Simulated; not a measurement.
# Calculated records

```
! title: How VO2 absorbs and reflects light
! method: DFT, PBE, plane-wave PAW, default files, scalar-relativistic, independent-particle optical response without local fields
! program: unnamed code
! settings: response mesh 6×6×8, line width 0.15 eV, cutoff 420 eV, Fermi-Dirac occupations, smearing width 0.05 eV, collinear spin, starting moments 2 2 0 0 0 0 μB
! cost: 1 run, 3.5 min in all on 4 threads of Intel Xeon at 2.50GHz (Skylake/Cascade Lake), shared host (the runs of this entry)
! notes: The database entry behind the starting cell differs from later determinations by our own check (a about 0.6 % short). The run is spin-polarised, with a total moment of 2.00 μB a cell (absolute 2.41). The program’s warnings: optics on partly filled bands. The Fermi-Dirac width of 0.05 eV acts as an electron temperature of 580 K in the carriers’ term. In the base run ε includes the program’s bounded estimate of what the bands above those summed add. The magnetic state comes from one start and need not be the lowest.
! main peak of the optical conductivity above 1 eV, first axis: 7.51 eV
! Drude plasma energy, first axis: 3.15 eV
CELL_PARAMETERS angstrom
4.53000 0.00000 0.00000
0.00000 4.53000 0.00000
0.00000 0.00000 2.86900
ATOMIC_POSITIONS crystal
V 0.50000 0.50000 0.50000
V 0.00000 0.00000 0.00000
O 0.80500 0.19500 0.50000
O 0.69500 0.69500 0.00000
O 0.19500 0.80500 0.50000
O 0.30500 0.30500 0.00000
```

[Logs are printed without paths, hosts, clocks, repeated set-up lines and the standing remarks that a program may print on its own settings, such as how far it seeks lower states.]

[Hosts, paths, dates, database ids (printed as entryN), source tags and the programs' standing remarks are cut or masked in the printed files.]
